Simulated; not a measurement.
## V_O (+2) in a 54-atom cell of SrO (Fm-3m)

Aim: the structure, spin and electronic states of V_O in SrO (Fm-3m) with charge +2. The model is a cell of 54 host atoms with 1 O taken out.

Program: an electronic-structure code. Level of theory: plane-wave PAW DFT, r2SCAN; relaxation and single points of a defect supercell at fixed charge in a uniform background. Results are calculated unless marked as measured.

### 1. Starting point

The cell holds 53 atoms: 27 Sr and 26 O. Cell: a = 10.782 Å, b = 10.782 Å, c = 10.782 Å, α = 60.0°, β = 60.0°, γ = 60.0°. It derives from SrO (space group Fm-3m). Nearest the centre at fractional (0.667, 0.667, 0.333): Sr27 at 2.54 Å, Sr31 at 2.54 Å, Sr43 at 2.54 Å, Sr33 at 2.54 Å, Sr49 at 2.54 Å, Sr45 at 2.54 Å, O14 at 3.59 Å, O10 at 3.59 Å. The cell carries charge +2.

Screening for the image-charge correction: ε∞ = 3.86, ε0 = 21.43, computed on the host (DFPT, PBEsol, on the r2SCAN cell), and a cell off the functional's own equilibrium shifts the ionic part.

The relaxed host is scaled by −1.5 % along all axes; the dielectric constants are those of the unstrained host.

The cell's shortest repeat is 10.8 Å.

### 2. Relaxation, r2SCAN

Each atom starts 0.05 Å or so off its site in a random direction: a symmetric start keeps its symmetry, and would miss off-centre moves and Jahn–Teller distortions. Forces are taken at one point at (¼, ¼, ¼). The cell holds 2 electrons fewer than the neutral one, with a uniform background that keeps it neutral on the whole.

Input file qp2.relax/input.yaml:

```yaml
crystal:
  lattice:
    - [0.0, 7.6243018, 7.6243018]
    - [7.6243018, 0.0, 7.6243018]
    - [7.6243018, 7.6243018, 0.0]
  atoms:
    - { symbol: Sr, position: [0.16666667, 0.16666667, 0.16666667] }
    - { symbol: O, position: [0.0, 0.0, 0.0] }
    - { symbol: Sr, position: [0.16666667, 0.16666667, 0.5] }
    - { symbol: O, position: [0.0, 0.0, 0.33333333] }
    - { symbol: Sr, position: [0.16666667, 0.16666667, 0.83333333] }
    - { symbol: O, position: [0.0, 0.0, 0.66666667] }
    - { symbol: Sr, position: [0.16666667, 0.5, 0.16666667] }
    - { symbol: O, position: [0.0, 0.33333333, 0.0] }
    - { symbol: Sr, position: [0.16666667, 0.5, 0.5] }
    - { symbol: O, position: [0.0, 0.33333333, 0.33333333] }
    - { symbol: Sr, position: [0.16666667, 0.5, 0.83333333] }
    - { symbol: O, position: [0.0, 0.33333333, 0.66666667] }
    - { symbol: Sr, position: [0.16666667, 0.83333333, 0.16666667] }
    - { symbol: O, position: [0.0, 0.66666667, 0.0] }
    - { symbol: Sr, position: [0.16666667, 0.83333333, 0.5] }
    - { symbol: O, position: [0.0, 0.66666667, 0.33333333] }
    - { symbol: Sr, position: [0.16666667, 0.83333333, 0.83333333] }
    - { symbol: O, position: [0.0, 0.66666667, 0.66666667] }
    - { symbol: Sr, position: [0.5, 0.16666667, 0.16666667] }
    - { symbol: O, position: [0.33333333, 0.0, 0.0] }
    - { symbol: Sr, position: [0.5, 0.16666667, 0.5] }
    - { symbol: O, position: [0.33333333, 0.0, 0.33333333] }
    - { symbol: Sr, position: [0.5, 0.16666667, 0.83333333] }
    - { symbol: O, position: [0.33333333, 0.0, 0.66666667] }
    - { symbol: Sr, position: [0.5, 0.5, 0.16666667] }
    - { symbol: O, position: [0.33333333, 0.33333333, 0.0] }
    - { symbol: Sr, position: [0.5, 0.5, 0.5] }
    - { symbol: O, position: [0.33333333, 0.33333333, 0.33333333] }
    - { symbol: Sr, position: [0.5, 0.5, 0.83333333] }
    - { symbol: O, position: [0.33333333, 0.33333333, 0.66666667] }
    - { symbol: Sr, position: [0.5, 0.83333333, 0.16666667] }
    - { symbol: O, position: [0.33333333, 0.66666667, 0.0] }
    - { symbol: Sr, position: [0.5, 0.83333333, 0.5] }
    - { symbol: O, position: [0.33333333, 0.66666667, 0.33333333] }
    - { symbol: Sr, position: [0.5, 0.83333333, 0.83333333] }
    - { symbol: O, position: [0.33333333, 0.66666667, 0.66666667] }
    - { symbol: Sr, position: [0.83333333, 0.16666667, 0.16666667] }
    - { symbol: O, position: [0.66666667, 0.0, 0.0] }
    - { symbol: Sr, position: [0.83333333, 0.16666667, 0.5] }
    - { symbol: O, position: [0.66666667, 0.0, 0.33333333] }
    - { symbol: Sr, position: [0.83333333, 0.16666667, 0.83333333] }
    - { symbol: O, position: [0.66666667, 0.0, 0.66666667] }
    - { symbol: Sr, position: [0.83333333, 0.5, 0.16666667] }
    - { symbol: O, position: [0.66666667, 0.33333333, 0.0] }
    - { symbol: Sr, position: [0.83333333, 0.5, 0.5] }
    - { symbol: O, position: [0.66666667, 0.33333333, 0.33333333] }
    - { symbol: Sr, position: [0.83333333, 0.5, 0.83333333] }
    - { symbol: O, position: [0.66666667, 0.33333333, 0.66666667] }
    - { symbol: Sr, position: [0.83333333, 0.83333333, 0.16666667] }
    - { symbol: O, position: [0.66666667, 0.66666667, 0.0] }
    - { symbol: Sr, position: [0.83333333, 0.83333333, 0.5] }
    - { symbol: Sr, position: [0.83333333, 0.83333333, 0.83333333] }
    - { symbol: O, position: [0.66666667, 0.66666667, 0.66666667] }
  host:
    repeats: [3, 3, 3]
    atoms:
      - { symbol: Sr, position: [0.5, 0.5, 0.5] }
      - { symbol: O, position: [0.0, 0.0, 0.0] }
total_charge: 2
basis:
  ecutwfc: 500
  xc_grid: 2
hamiltonian:
  xc: r2scan
  pseudopotentials: { kind: paw, paw: { folder: soft_1 } }
kpoints:
  mp_grid: { grid: [1, 1, 1], shift: [0.25, 0.25, 0.25] }
scf:
  occupations: { method: fixed }
  max_iter: 60
output:
  forces: true
  charged_corrections:
    epsilon: 3.86
    static_epsilon: 21.43
    defect_position: [0.666667, 0.666667, 0.333333]
relax:
  f_tol: 0.02
  max_steps: 80
  random_displacement: { amplitude: 0.05, seed: 9103 }
checkpoint:
  write: "../qp2.relax.run"
  compress: false
  write_wavefunctions: true
  write_every: 100000
```

Command:

```
$ dft run input.yaml --threads 4 --pin off --max-ram 15073MiB --backend cpu --events-out ev --progress --plain --runs-dir out
```

Numbers of over 12 decimals in the logs are rounded to 6 here.

Log:

```text
[... repeated set-up lines and file paths are left out, and long positions are rounded to six places ...]
Engine: dft, aarch64-unknown-linux-gnu
Pseudopotentials: kind: paw
Pseudopotential: Sr, paw, valence charge 10, recommended cutoff 500 eV (meta_gga), soft_1/Sr.paw
Pseudopotential: O, paw, valence charge 6, recommended cutoff 500 eV (meta_gga), soft_1/O.paw
Functional definition: r2SCAN
  parameter k0 = 0.174
  parameter k1 = 0.065
  parameter a1 = 4.9479
  exchange = r2scan_x(k0 = k0, k1 = k1, a1 = a1)
  correlation = r2scan_c
Crystal: 53 atoms, lattice volume = 886.401 Å³
Basis set: ecut = 500 eV, 22419 PW (Γ), exchange–correlation on 160×160×160 points (8 copies of the dense FFT grid, shifted against one another)
Bands: 265, of which v1, the nominal top of the filled ones, is band 212 counted from 1 (211 counted from 0)
Symmetry: 1 space group operations
k-points: 1
Non-local potential: Sr, projectors of the file, l = 0: 3, l = 1: 2, l = 2: 2
Non-local potential: O, projectors of the file, l = 0: 2, l = 1: 2, l = 2: 1
PAW form: soft (Blöchl's): semilocal exchange-correlation on the pseudo side does not see the compensation charge
PAW frozen core: Sr, regenerated for the run's functional (the file was generated under x = pbe(κ = 0.804, μ = 0.219515), c = pbe(β = 0.066725))
PAW frozen core: O, regenerated for the run's functional (the file was generated under x = pbe(κ = 0.804, μ = 0.219515), c = pbe(β = 0.066725))
PAW one-centre angular grid: Sr, 302 points (default); XC on 160 Gauss nodes
PAW one-centre angular grid: O, 302 points (default); XC on 160 Gauss nodes
Initial density: superposition of atomic densities (chi_scale 0.1, normalization cell, long waves kept (reshape's long-wave potential 0.32 eV rms))
Initial wavefunctions: pseudopotential atomic-orbital guess
Functional: x = r2scan, c = r2scan; τ floored in thin density (d = 2e-4 eV/Å³)
SCF iter   1: F=—  HF=-110876.169692 eV  |F-HF|=—  |Δ(HF+E_count)|=         —  Δρ=6.85e-2  dr2=3.46e1  dr2_τ=1.94e0  ethr=3.10e-3  ⟨swp⟩=16.0  Hψ=1633  notcnv=0  defer=52
preconditioner: auto → Resta (q_TF=auto, 2.413 Å⁻¹)  ε∞=3.2  [insulator: Δε(μ)=0.892 eV  Ē_g=16.263 eV  n_scr=180 (ndim 8)  ℏωp=24.0 eV  f_vac=0.000  ε∞_Penn≈3.2]
SCF iter   2: F=—  HF=-110876.106542 eV  |F-HF|=—  |Δ(HF+E_count)|=   6.31e-2  Δρ=2.96e-2  dr2=1.07e1  dr2_τ=1.03e0  ethr=3.10e-3  ⟨swp⟩=4.0  Hψ=661  notcnv=0  defer=49
SCF iter   3: F=—  HF=-110875.856788 eV  |F-HF|=—  |Δ(HF+E_count)|=   2.50e-1  Δρ=1.65e-2  dr2=2.51e0  dr2_τ=1.80e-1  ethr=2.52e-3  ⟨swp⟩=5.0  Hψ=394  notcnv=0  defer=52
SCF iter   4: F=—  HF=-110876.506452 eV  |F-HF|=—  |Δ(HF+E_count)|=   6.50e-1  Δρ=8.01e-3  dr2=6.07e-1  dr2_τ=3.54e-2  ethr=5.91e-4  ⟨swp⟩=5.0  Hψ=280  notcnv=0  defer=52
SCF iter   5: F=—  HF=-110876.531249 eV  |F-HF|=—  |Δ(HF+E_count)|=   2.48e-2  Δρ=3.40e-3  dr2=1.06e-1  dr2_τ=1.05e-2  ethr=1.43e-4  ⟨swp⟩=5.0  Hψ=466  notcnv=0  defer=52
SCF iter   6: F=—  HF=-110876.520535 eV  |F-HF|=—  |Δ(HF+E_count)|=   1.07e-2  Δρ=5.43e-4  dr2=3.01e-3  dr2_τ=1.49e-4  ethr=2.49e-5  ⟨swp⟩=5.0  Hψ=391  notcnv=0  defer=52
SCF iter   7: F=—  HF=-110876.523614 eV  |F-HF|=—  |Δ(HF+E_count)|=   3.08e-3  Δρ=4.39e-4  dr2=1.60e-3  dr2_τ=1.51e-4  ethr=7.09e-7  ⟨swp⟩=5.0  Hψ=453  notcnv=0  defer=52
SCF iter   8: F=—  HF=-110876.523440 eV  |F-HF|=—  |Δ(HF+E_count)|=   1.73e-4  Δρ=1.17e-4  dr2=1.78e-4  dr2_τ=1.20e-5  ethr=3.77e-7  ⟨swp⟩=2.0  Hψ=388  notcnv=0  defer=51
SCF iter   9: F=—  HF=-110876.523440 eV  |F-HF|=—  |Δ(HF+E_count)|=   6.19e-7  Δρ=3.53e-5  dr2=1.13e-5  dr2_τ=1.26e-6  ethr=4.19e-8  ⟨swp⟩=2.0  Hψ=377  notcnv=0  defer=51
SCF iter  10: F=-110876.523440 eV  HF=-110876.523443 eV  |F-HF|=3.38e-6  |Δ(HF+E_count)|=   3.31e-6  Δρ=2.53e-5  dr2=5.26e-6  dr2_τ=4.94e-7  ethr=2.36e-9  ⟨swp⟩=5.0  Hψ=950  notcnv=0
SCF 1 converged in 10 iterations: F = -110876.523440 eV  dr2 = 5.26e-6
  greatest PAW one-centre occupation: 0.989 electrons in one spin orbital (limit 2), on the Sr atom at site 0 (counted from 0), in its partial waves of l = 0
relax step   1: F+E_penalty+E_count = -110876.52343960 eV  Δ(F+E_penalty+E_count) = +0.000e0 eV  max|allowed force component| = 2.265e0 eV/Å  Δτ_max = 0.0000 Å  (10 SCF iters, dr2 threshold 1.00e-5 eV, accepted)
[... the SCF cycles and remarks between the steps are left out from here to the last step ...]
relax step   2: F+E_penalty+E_count = -110878.25259530 eV  Δ(F+E_penalty+E_count) = -1.729e0 eV  max|allowed force component| = 5.528e-1 eV/Å  Δτ_max = 0.1949 Å  (7 SCF iters, dr2 threshold 1.00e-4 eV, accepted)
relax step   3: F+E_penalty+E_count = -110878.43617131 eV  Δ(F+E_penalty+E_count) = -1.836e-1 eV  max|allowed force component| = 9.560e-2 eV/Å  Δτ_max = 0.0597 Å  (6 SCF iters, dr2 threshold 1.91e-5 eV, accepted)
relax step   4: F+E_penalty+E_count = -110878.44114752 eV  Δ(F+E_penalty+E_count) = -4.976e-3 eV  max|allowed force component| = 6.039e-3 eV/Å  Δτ_max = 0.0114 Å  (6 SCF iters, dr2 threshold 5.71e-7 eV, accepted)
iter 1 solved again at ethr=3.11e-11 eV; its pass at ethr=3.10e-3 eV (dr2=1.32e-7 eV) is discarded
SCF iter   1: F=—  HF=-110878.441148 eV  |F-HF|=—  |Δ(HF+E_count)|=         —  Δρ=4.46e-6  dr2=1.32e-7  dr2_τ=1.31e-8  ethr=3.11e-11  ⟨swp⟩=1.0  Hψ=699  notcnv=0  defer=49
SCF iter   2: F=-110878.441148 eV  HF=-110878.441148 eV  |F-HF|=6.05e-9  |Δ(HF+E_count)|=   9.85e-9  Δρ=2.14e-6  dr2=3.10e-8  dr2_τ=3.89e-9  ethr=2.36e-11  ⟨swp⟩=3.0  Hψ=949  notcnv=0
SCF 5 converged in 2 iterations: F = -110878.441148 eV  dr2 = 3.10e-8
relax step   5: F+E_penalty+E_count = -110878.44114756 eV  Δ(F+E_penalty+E_count) = -4.255e-8 eV  max|allowed force component| = 6.046e-3 eV/Å  Δτ_max = 0.0000 Å  (2 SCF iters, accepted)
NSCF: frozen V_eff on 1 k-points
the band table was solved once a step of the walk had ended and its energy, with any forces and stress, was formed, with the checks that follow a solve (1381 applications of the Hamiltonian). They found nothing against the state; [...]
iter 1 solved again at ethr=7.34e-12 eV; its pass at ethr=3.10e-3 eV (dr2=3.11e-8 eV) is discarded
SCF iter   1: F=—  HF=-110878.441148 eV  |F-HF|=—  |Δ(HF+E_count)|=         —  Δρ=2.14e-6  dr2=3.10e-8  dr2_τ=3.90e-9  ethr=7.34e-12  ⟨swp⟩=1.0  Hψ=736  notcnv=0
SCF iter   2: F=-110878.441148 eV  HF=-110878.441148 eV  |F-HF|=4.00e-9  |Δ(HF+E_count)|=   6.64e-9  Δρ=1.19e-6  dr2=1.15e-8  dr2_τ=7.43e-10  ethr=7.32e-12  ⟨swp⟩=3.0  Hψ=653  notcnv=0
SCF 6 converged in 2 iterations: F = -110878.441148 eV  dr2 = 1.15e-8
NSCF: frozen V_eff on 1 k-points
the band table was solved once a step of the walk had ended and its energy, with any forces and stress, was formed, with the checks that follow a solve (951 applications of the Hamiltonian). They found nothing against the state; [...]
SCF converged after 2 iterations
Free energy (F): -110878.441148 eV
Harris-Foulkes:  -110878.441148 eV  (|F-HF|=4.00e-9)
Internal energy: -110878.441148 eV  (E = F + TS)
E sigma→0 (E₀):  -110878.441148 eV
Fermi energy:    7.997166 eV
--- Per-component energies (eV) ---
  E_band       = -1702.233096
  E_kinetic    = 10801.309649
  E_local      = -23722.322052  (includes V_loc(G=0)·N_el)
  E_nonlocal   = 7622.572007
  E_hartree    = 6425.519197
  E_xc         = -6352.806627
  E_vxc        = -7337.012343  (∫ρ·V_xc dr)
  E_paw        = -77498.065229  (= ΣΔE_a)
  E_vpaw       = -2336.110043  (= ΣTr[D̂ρ^β])
  E_aug_tail   = 0.006975  (compensation charges beyond the density's cutoff)
  E_vtau       = 418.286647  (kinetic-family band-sum trace: ∫τ·v_τ [+ j·A + Jᵃ·Aᵃ] dr)
  E_ewald      = -28149.881622
  E_core_change = -4.773447  (= ΣΔE_core)
  E_smearing   = -0.000000  (= −TS)
  E_closure    = -0.000000  (closes the sum)
  E_deformation_potential = 38.664239  (in the stress; not in F)
  Σ components = -110878.441148   (vs F -110878.441148, Δ=0.00e0)
--- Forces (eV/Å), atoms counted from 1 ---
  atom   1  Sr     0.00046815     0.00131845    -0.00002230
  atom   2  O      0.00175235     0.00540715    -0.00219386
  [... 7 atoms left out ...]
  atom  10  O     -0.00030246     0.00036191    -0.00128375
  [... 3 atoms left out ...]
  atom  14  O      0.00013244    -0.00087854    -0.00055550
  [... 1 atom left out ...]
  atom  16  O      0.00001697     0.00144369    -0.00048098
  [... 10 atoms left out ...]
  atom  27  Sr     0.00020119     0.00252731     0.00437365
  [... 3 atoms left out ...]
  atom  31  Sr     0.00174034     0.00578817     0.00302542
  [... 1 atom left out ...]
  atom  33  Sr    -0.00463117    -0.00192216    -0.00027602
  [... 9 atoms left out ...]
  atom  43  Sr     0.00501380     0.00077157     0.00171765
  [... 1 atom left out ...]
  atom  45  Sr     0.00114124    -0.00478328    -0.00372931
  [... 3 atoms left out ...]
  atom  49  Sr    -0.00154312    -0.00392699    -0.00533583
  [... 3 atoms left out ...]
  atom  53  O      0.00068968    -0.00001476    -0.00172429
  max |Σ_I F_I| component: 1.44e-2 eV/Å
--- Charged-cell corrections in eV (Makov–Payne, q = +2.000 e, ε = 21.430) ---
  F (periodic)     = -110878.441148  (uncorrected; the corrections below are reported, never added to it)
  E_corr1          = +0.404069  (monopole, q²α_M/2εL)
  F Makov-Payne    = -110878.037078  (F + E_corr1; no measured alignment; for a localised charge, not one spread in a band: unchecked)
  no potential alignment in this run, which stands beside a crystal: run the host's input off dft write-host-input, and read the two finished runs by dft place-levels (neither reads a slab, a wire or a sheet, whose cell leaves a vacuum)
--- Band table (eV) ---
  k-point 0: bands = ["-25.3830", "-25.3506", "-25.3466", "-25.3465", [... 257 left out ...] "16.3024", "16.3027", "16.3551", "16.3873"]
--- Relaxed structure (5 steps of the walk, 5 accepted, 0 SCFs on fresh bases) ---
  F+E_penalty+E_count = -110878.44114756 eV   max|allowed force component| = 6.046e-3 eV/Å
  atoms:
    - { symbol: Sr, position: [0.166436, 0.166335, 0.167359] }
    - { symbol: O, position: [-0.000305, -0.000385, -0.000467] }
    [... 7 atoms left out ...]
    - { symbol: O, position: [-0.005857, 0.338682, 0.332713] }
    [... 3 atoms left out ...]
    - { symbol: O, position: [-0.005849, 0.666302, 0.005079] }
    [... 1 atom left out ...]
    - { symbol: O, position: [-0.005934, 0.666305, 0.332691] }
    [... 10 atoms left out ...]
    - { symbol: Sr, position: [0.488700, 0.488594, 0.510524] }
    [... 3 atoms left out ...]
    - { symbol: Sr, position: [0.488696, 0.844117, 0.154997] }
    [... 1 atom left out ...]
    - { symbol: Sr, position: [0.488648, 0.844055, 0.510463] }
    [... 9 atoms left out ...]
    - { symbol: Sr, position: [0.844265, 0.488580, 0.154990] }
    [... 1 atom left out ...]
    - { symbol: Sr, position: [0.844253, 0.488510, 0.510425] }
    [... 3 atoms left out ...]
    - { symbol: Sr, position: [0.844210, 0.844035, 0.154947] }
    [... 3 atoms left out ...]
    - { symbol: O, position: [0.666467, 0.666324, 0.660267] }
```

Elapsed: 88 s, on 4 threads of Arm Neoverse V2, shared host; peak memory 2.1 GiB.

The steps of the relaxation:

```csv
step,energy less that of the first step (eV),largest force component (eV/Å)
1,0.0000,2.2647
2,-1.7292,0.5528
3,-1.9127,0.0956
4,-1.9177,0.0060
5,-1.9177,0.0060
```

The atoms that moved most (Å, from the sites as typed, ahead of the random displacement, the mean shift of all atoms taken out):

```csv
atom,dx,dy,dz,length
Sr31,0.001,-0.169,0.000,0.169
Sr45,-0.001,0.169,0.000,0.169
Sr27,0.001,0.000,-0.169,0.169
Sr43,-0.169,0.001,0.000,0.169
Sr33,0.169,-0.001,-0.001,0.169
Sr49,0.000,0.000,0.169,0.169
O53,-0.044,-0.044,0.000,0.062
O50,0.044,0.044,0.000,0.062
```

The largest force component ends at 0.0060 eV/Å, within the tolerance of 0.02 eV/Å. The energy fell by 1.92 eV, counted from the randomly displaced start.

Neighbours of the ideal centre at the end:

```csv
atom,distance (Å)
Sr33,2.703
Sr45,2.704
Sr49,2.706
Sr27,2.715
Sr31,2.717
Sr43,2.718
O53,3.522
O40,3.524
O16,3.525
O36,3.530
O48,3.531
O22,3.532
O10,3.534
O38,3.534
O14,3.535
O34,3.539
```

(Part 1 of 2 ends here.)

[Logs are printed without paths, hosts, clocks, repeated set-up lines and the standing remarks that a program may print on its own settings, such as how far it seeks lower states.]

[Hosts, paths, dates, database ids (printed as entryN), source tags and the programs' standing remarks are cut or masked in the printed files.]

[A defect's name tells the site on which it was built; relaxed atoms can leave that site.]

[For some hosts the program warned that the k-mesh of the response run may be too coarse for force constants and the static dielectric constant; such warnings are not shown here.]
